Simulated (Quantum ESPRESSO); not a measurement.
# CrAgS2: which magnetic order is lowest, part 2 of 2

Aim: find out which collinear order of CrAgS2 costs least.

Quantum ESPRESSO 7.5; PBEsol with U = 3.5 eV on Cr d (ortho-atomic projectors); plane waves with GBRV 1.5 PBEsol potentials, no spin-orbit coupling.

So far, absolute magnetization (μB): step 2 (run 1 (ferro +)) 3.73.

The database entry behind the starting cell differs from later determinations by our own check (c about 0.3 % short), so it need not match the best structure at ambient conditions.

**3. Start 2: antiferro q=(0,0,1/2) +−**

The cell is doubled to 8 atoms to hold this order. The wavevector q is in fractions of the reciprocal vectors of the crystal's primitive cell, as the cells of these inputs are built from it; moments change sign between cells as cos(2π q·R).

pw.in reads:

```
&CONTROL
  calculation = 'scf'
  prefix = 'pwscf'
  outdir = './tmp'
  pseudo_dir = './pseudo'
  disk_io = 'nowf'
/
&SYSTEM
  ibrav = 0
  celldm(1) = 8
  nat = 8
  ntyp = 4
  ecutwfc = 40
  ecutrho = 280
  nbnd = 58
  occupations = 'smearing'
  smearing = 'fd'
  degauss = 0.00367493
  nspin = 2
  starting_magnetization(1) = 0.2143
  starting_magnetization(2) = -0.2143
  starting_magnetization(3) = 0
  starting_magnetization(4) = 0
/
&ELECTRONS
  conv_thr = 1.6d-08
  electron_maxstep = 150
  mixing_beta = 0.3
/
ATOMIC_SPECIES
Cr1    51.9961 cr_pbesol_v1.5.uspp.F.UPF
Cr2    51.9961 cr_pbesol_v1.5.uspp.F.UPF
Ag    107.8682 ag_pbesol_v1.4.uspp.F.UPF
S      32.0600 s_pbesol_v1.4.uspp.F.UPF
CELL_PARAMETERS alat
   0.4130705092666    0.2384863697119    1.6126450316025
  -0.4130705092666    0.2384863697119    1.6126450316025
   0.0000000000000   -0.9539454788947    3.2252900632050
ATOMIC_POSITIONS crystal
Cr1     0.0000000000    0.0000000000    0.0000000000
Cr2     0.0000000000    0.0000000000    0.5000000000
Ag      0.1560000000    0.1560000000    0.0780000000
Ag      0.1560000000    0.1560000000    0.5780000000
S       0.2713000000    0.2713000000    0.1356500000
S       0.2713000000    0.2713000000    0.6356500000
S       0.7341000000    0.7341000000    0.3670500000
S       0.7341000000    0.7341000000    0.8670500000
K_POINTS automatic
6 6 3 0 0 0
HUBBARD {ortho-atomic}
U Cr1-3d 3.5000
U Cr2-3d 3.5000
```

The run is started by

```sh
OMP_NUM_THREADS=1 mpirun -n 4 pw.x -nk 4 -in pw.in > pw.out
```

Output:

```text
[banner, memory and clock lines left out]
Program PWSCF v.7.5 starts

     Message from routine setup:
     using ibrav=0 with symmetry is DISCOURAGED, use correct ibrav instead

     bravais-lattice index     =            0
     lattice parameter (alat)  =       8.0000  a.u.
     unit-cell volume          =     976.0628 (a.u.)^3
     number of atoms/cell      =            8
     number of atomic types    =            4
     number of electrons       =        90.00
     number of Kohn-Sham states=           58
     kinetic-energy cutoff     =      40.0000  Ry
     charge density cutoff     =     280.0000  Ry
     scf convergence threshold =      1.6E-08
     mixing beta               =       0.3000
     number of iterations used =            8  plain     mixing
     Exchange-correlation= SLA  PW   PSX  PSC
                           (   1   4  10   8   0   0   0)
     Hubbard projectors: ortho-atomic
     Hubbard parameters of DFT+U (Dudarev formulation) in eV:
     U(Cr1-3d) =  3.5000
     U(Cr2-3d) =  3.5000

     Internal variables: lda_plus_u =T, lda_plus_u_kind = 0

     Internal variables: orbital_resolved =F, hub_pot_fix =F, apply_U = F

     celldm(1)=   8.000000  celldm(2)=   0.000000  celldm(3)=   0.000000
     celldm(4)=   0.000000  celldm(5)=   0.000000  celldm(6)=   0.000000

     crystal axes: (cart. coord. in units of alat)
               a(1) = (   0.413071   0.238486   1.612645 )
               a(2) = (  -0.413071   0.238486   1.612645 )
               a(3) = (   0.000000  -0.953945   3.225290 )

     reciprocal axes: (cart. coord. in units 2 pi/alat)
               b(1) = (  1.210447  0.698852  0.206700 )
               b(2) = ( -1.210447  0.698852  0.206700 )
               b(3) = ( -0.000000 -0.698852  0.103350 )

     PseudoPot. # 1 for Cr read from file:
     cr_pbesol_v1.5.uspp.F.UPF
     Pseudo is Ultrasoft + core correction, Zval = 14.0

     PseudoPot. # 2 for Cr read from file:
     cr_pbesol_v1.5.uspp.F.UPF
     Pseudo is Ultrasoft + core correction, Zval = 14.0

     PseudoPot. # 3 for Ag read from file:
     ag_pbesol_v1.4.uspp.F.UPF
     Pseudo is Ultrasoft + core correction, Zval = 19.0

     PseudoPot. # 4 for S  read from file:
     s_pbesol_v1.4.uspp.F.UPF
     Pseudo is Ultrasoft + core correction, Zval =  6.0

     atomic species   valence    mass     pseudopotential
     Cr1              14.00    51.99610     Cr( 1.00)
     Cr2              14.00    51.99610     Cr( 1.00)
     Ag               19.00   107.86820     Ag( 1.00)
     S                 6.00    32.06000     S ( 1.00)

     Starting magnetic structure
     atomic species   magnetization
     Cr1             0.214
     Cr2            -0.214
     Ag              0.000
     S               0.000

      2 Sym. Ops. (no inversion) found

   Cartesian axes

     site n.     atom                  positions (alat units)
         1        Cr1    tau(   1) = (   0.0000000   0.0000000   0.0000000  )
         2        Cr2    tau(   2) = (   0.0000000  -0.4769727   1.6126450  )
         3        Ag     tau(   3) = (   0.0000000  -0.0000000   0.7547179  )
         4        Ag     tau(   4) = (   0.0000000  -0.4769727   2.3673629  )
         5        S      tau(   5) = (  -0.0000000  -0.0000000   1.3125318  )
         6        S      tau(   6) = (  -0.0000000  -0.4769727   2.9251768  )
         7        S      tau(   7) = (  -0.0000000  -0.0000000   3.5515282  )
         8        S      tau(   8) = (  -0.0000000  -0.4769727   5.1641732  )

     number of k points=    34  Fermi-Dirac smearing, width (Ry)=  0.0037
                       cart. coord. in units 2pi/alat
        k(    1) = (   0.0000000   0.0000000   0.0000000), wk =   0.0092593
        k(    2) = (  -0.0000000  -0.2329507   0.0344500), wk =   0.0185185
        k(    3) = (  -0.2017412   0.1164753   0.0344500), wk =   0.0370370
        k(    4) = (  -0.2017412  -0.1164753   0.0688999), wk =   0.0370370
        k(    5) = (  -0.2017412   0.3494260   0.0000000), wk =   0.0370370
        [... 29 further k-points ...]

     Dense  grid:    77257 G-vectors     FFT dimensions: (  72,  72, 144)

     Smooth grid:    33311 G-vectors     FFT dimensions: (  60,  60, 120)

     Check: negative core charge=   -0.000003
     Generating pointlists ...
     new r_m :   0.2325 (alat units)  1.8597 (a.u.) for type    1
     new r_m :   0.2325 (alat units)  1.8597 (a.u.) for type    2
     new r_m :   0.2301 (alat units)  1.8408 (a.u.) for type    3
     new r_m :   0.2301 (alat units)  1.8408 (a.u.) for type    4

     Initial potential from superposition of free atoms

     starting charge      86.9997, renormalised to      90.0000

     negative rho (up, down):  1.143E-03 1.143E-03

     STARTING HUBBARD OCCUPATIONS:

     =================== HUBBARD OCCUPATIONS ===================
     ------------------------ ATOM    1 ------------------------
     Tr[ns(  1)] (up, down, total) =   3.40000  0.00000  3.40000
     Atomic magnetic moment for atom   1 =   3.40000
     [... lines left out ...]
     ------------------------ ATOM    2 ------------------------
     Tr[ns(  2)] (up, down, total) =   0.00000  3.40000  3.40000
     Atomic magnetic moment for atom   2 =  -3.40000
     [... lines left out ...]
     Number of occupied Hubbard levels =    6.8000

     Atomic wfc used for Hubbard projectors are orthogonalized

     Starting wfcs are   62 randomized atomic wfcs

     Self-consistent Calculation

     iteration #  1     ecut=    40.00 Ry     beta= 0.30
     Davidson diagonalization with overlap
     ethr =  1.00E-02,  avg # of iterations =  5.2

     =================== HUBBARD OCCUPATIONS ===================
     ------------------------ ATOM    1 ------------------------
     Tr[ns(  1)] (up, down, total) =   4.85091  3.74307  8.59398
     Atomic magnetic moment for atom   1 =   1.10784
     [... lines left out ...]
     ------------------------ ATOM    2 ------------------------
     Tr[ns(  2)] (up, down, total) =   3.74310  4.85083  8.59392
     Atomic magnetic moment for atom   2 =  -1.10773
     [... lines left out ...]
     Number of occupied Hubbard levels =   17.1879

     negative rho (up, down):  1.654E-04 1.654E-04

     total energy              =    -992.28020901 Ry
     estimated scf accuracy    <     103.88209437 Ry

     total magnetization       =    -0.00 Bohr mag/cell
     absolute magnetization    =     3.17 Bohr mag/cell

     iteration #  2     ecut=    40.00 Ry     beta= 0.30
     Davidson diagonalization with overlap
     ethr =  1.00E-02,  avg # of iterations =  4.5

     negative rho (up, down):  5.254E-04 5.252E-04

     total energy              =   -1030.10489464 Ry
     estimated scf accuracy    <     190.62646944 Ry

     total magnetization       =    -0.00 Bohr mag/cell
     absolute magnetization    =     0.22 Bohr mag/cell

     [... further iterations left out ...]

     iteration # 20     ecut=    40.00 Ry     beta= 0.30
     Davidson diagonalization with overlap
     ethr =  1.36E-10,  avg # of iterations =  2.6

     negative rho (up, down):  3.947E-03 3.947E-03

     total energy              =   -1037.90399553 Ry
     estimated scf accuracy    <       0.00000002 Ry

     total magnetization       =     0.00 Bohr mag/cell
     absolute magnetization    =     7.18 Bohr mag/cell

     iteration # 21     ecut=    40.00 Ry     beta= 0.30
     Davidson diagonalization with overlap
     ethr =  2.40E-11,  avg # of iterations =  4.1

     negative rho (up, down):  3.948E-03 3.948E-03

     Magnetic moment per site  (integrated on atomic sphere of radius R)
     atom   1 (R=0.232)  charge= 11.8330  magn=  2.8937
     atom   2 (R=0.232)  charge= 11.8330  magn= -2.8937
     atom   3 (R=0.230)  charge= 16.4036  magn=  0.0001
     atom   4 (R=0.230)  charge= 16.4036  magn= -0.0001
     atom   5 (R=0.230)  charge=  4.0236  magn= -0.0454
     atom   6 (R=0.230)  charge=  4.0236  magn=  0.0454
     atom   7 (R=0.230)  charge=  3.9901  magn=  0.0336
     atom   8 (R=0.230)  charge=  3.9901  magn= -0.0336

     End of self-consistent calculation

     =================== HUBBARD OCCUPATIONS ===================
     ------------------------ ATOM    1 ------------------------
     Tr[ns(  1)] (up, down, total) =   3.84721  0.54941  4.39661
     Atomic magnetic moment for atom   1 =   3.29780
     [... lines left out ...]
     ------------------------ ATOM    2 ------------------------
     Tr[ns(  2)] (up, down, total) =   0.54940  3.84720  4.39660
     Atomic magnetic moment for atom   2 =  -3.29780
     [... lines left out ...]
     Number of occupied Hubbard levels =    8.7932

     [... lines left out ...]
     the Fermi energy is    10.4958 ev

!    total energy              =   -1037.90399555 Ry
     estimated scf accuracy    <          2.9E-09 Ry
     smearing contrib. (-TS)   =      -0.00000057 Ry
     internal energy E=F+TS    =   -1037.90399498 Ry

     The total energy is F=E-TS. E is the sum of the following terms:
     one-electron contribution =    -567.66018005 Ry
     hartree contribution      =     316.56848926 Ry
     xc contribution           =    -135.63694538 Ry
     ewald contribution        =    -651.43877931 Ry
     Hubbard energy            =       0.26342051 Ry

     total magnetization       =     0.00 Bohr mag/cell
     absolute magnetization    =     7.18 Bohr mag/cell

     convergence has been achieved in  21 iterations
```

Wall time 4.2 min (4 MPI ranks of AMD EPYC 9R14 (Zen 4), shared host); peak memory 1.3 GiB.

Spin moment in the atom's sphere by atom:

| atom | spin moment in the atom's sphere (μB) |
| --- | --- |
| Cr1 | 2.89 |
| Cr2 | -2.89 |
| Ag3 | 0.00 |
| Ag4 | 0.00 |
| S5 | -0.05 |
| S6 | 0.05 |
| S7 | 0.03 |
| S8 | -0.03 |

This step gave:

```yaml
smearing_term_ts: 7.77e-6 eV
magnetization: 0 μB
absolute_magnetization: 7.183 μB
final_state: antiferromagnetic
```

Spin density in the ac plane at fractional y = 0.000, with atoms of Cr within 0.2 Å of it.

Ten even steps from '0' (-3.4 e/Å³) to '9' (3.4 e/Å³), each cell a mean:
```
99755544455555555556
56765554444555555555
55555555444444555555
55555555544444444555
55444555554444444455
45554444555555544445
54455555554444555545
54455555555444445555
55445555555544444444
44555445455554444444
44445554445555444323
02444555544455444420
00244455544444444443
43234445555444444444
44444444555555444444
44444444455555555444
44555444445555555544
54445555444444455554
45544444445555444454
45544444444555554444
44554444444455555555
55444554544445555555
55554445554444555676
97555444455544555579
```
Columns run along a (7.1 Å), rows up along c (14.2 Å). Atoms in or near the plane, at fractional coordinates: Cr at (0.00, 0.00), Cr at (0.00, 0.50).

Valence density in the ac plane at fractional y = 0.000, with atoms of Cr within 0.2 Å of it. It is the smooth field of the valence electrons, not physical close to the nuclei.

Values in units of 1e0 e/Å³, 13 rows by 16 columns, each cell a mean:
```
6.1 9.7 4.7 0.8 0.3 0.3 0.3 0.4 0.3 0.2 0.1 0.1 0.0 0.1 0.2 2.2
0.1 0.4 1.0 1.0 0.5 0.3 0.4 0.5 0.5 0.4 0.2 0.1 0.1 0.0 0.0 0.1
0.1 0.1 0.3 0.4 0.5 0.3 0.2 0.3 0.5 0.7 0.7 0.5 0.2 0.2 0.1 0.1
0.9 1.2 0.7 0.3 0.4 0.6 0.6 0.4 0.2 0.2 0.4 0.5 0.5 0.4 0.3 0.4
0.4 1.9 5.2 6.3 2.9 0.7 0.4 0.6 0.6 0.4 0.3 0.3 0.5 0.5 0.3 0.2
1.0 0.2 0.4 2.3 5.4 4.6 1.8 0.4 0.2 0.3 0.3 0.3 0.7 2.9 6.6 4.6
9.4 7.7 1.6 0.2 0.2 0.5 0.9 0.7 0.3 0.1 0.1 0.1 0.1 0.3 2.7 7.6
1.1 3.9 4.0 1.4 0.4 0.3 0.4 0.4 0.3 0.2 0.1 0.1 0.0 0.0 0.1 0.2
0.1 0.2 0.3 0.4 0.4 0.3 0.3 0.4 0.6 0.6 0.4 0.2 0.1 0.1 0.1 0.1
0.4 0.3 0.2 0.4 0.5 0.6 0.4 0.2 0.2 0.4 0.6 0.6 0.4 0.3 0.2 0.3
0.9 2.5 3.5 1.8 0.5 0.5 0.6 0.7 0.5 0.3 0.2 0.3 0.4 0.4 0.3 0.3
0.2 0.5 2.7 6.8 6.9 2.9 0.7 0.3 0.4 0.4 0.4 0.4 0.8 1.8 1.5 0.4
5.2 1.7 0.2 0.3 1.3 2.6 2.0 0.8 0.2 0.1 0.1 0.2 0.3 1.7 7.8 9.8
```
Columns run along a (7.1 Å), rows up along c (14.2 Å). Atoms in or near the plane, at fractional coordinates: Cr at (0.00, 0.00), Cr at (0.00, 0.50).

**4. Ranking**

An order is kept where moments of 0.15 μB or more survive with the typed signs; meshes match where a doubled cell samples the same k points as the first cell.

Orders:

| start | final state | typed order kept | energy over the lowest (meV a seeded atom) | largest site moment (μB) | net moment (μB a cell of the first run) | mesh matched | CPU time (s) |
| --- | --- | --- | --- | --- | --- | --- | --- |
| ferro + | ferromagnetic | yes | 0 | 2.944 | 3 | yes | 223.6 |
| antiferro q=(0,0,1/2) +- | antiferromagnetic | yes | 38.48 | 2.894 | 0 | yes | 998.5 |

**5. Occupations of the corrected shells in the lowest state**

Occupations of the Hubbard shells:

| block | type | shell | spin | electrons | occupation numbers |
| --- | --- | --- | --- | --- | --- |
| 1 | Cr | 3d | up | 3.872 | 0.474 0.474 0.974 0.974 0.974 |
| 1 | Cr | 3d | down | 0.5274 | 0.038 0.044 0.044 0.201 0.201 |

**6. Outcome**

- lowest state found: ferromagnetic (from ferro +)
- largest site moment: 2.94 μB
- next state with moments: antiferromagnetic, 38.5 meV a seeded atom higher

**Reading.** Only these 2 starts were compared; other wavevectors, canted and longer-period orders were not.

[Logs and program files are shortened in this print: banners, set-up blocks, solver, clock and traceback lines can be left out without a mark of their own.]

[Logs are printed without paths, hosts, clocks, repeated set-up lines and the standing remarks that a program may print on its own settings, such as how far it seeks lower states.]

[Hosts, paths, dates, database ids (printed as entryN), source tags and the programs' standing remarks are cut or masked in the printed files.]

[Where a cell is said to come from a database of computed structures, the database is the Materials Project.]
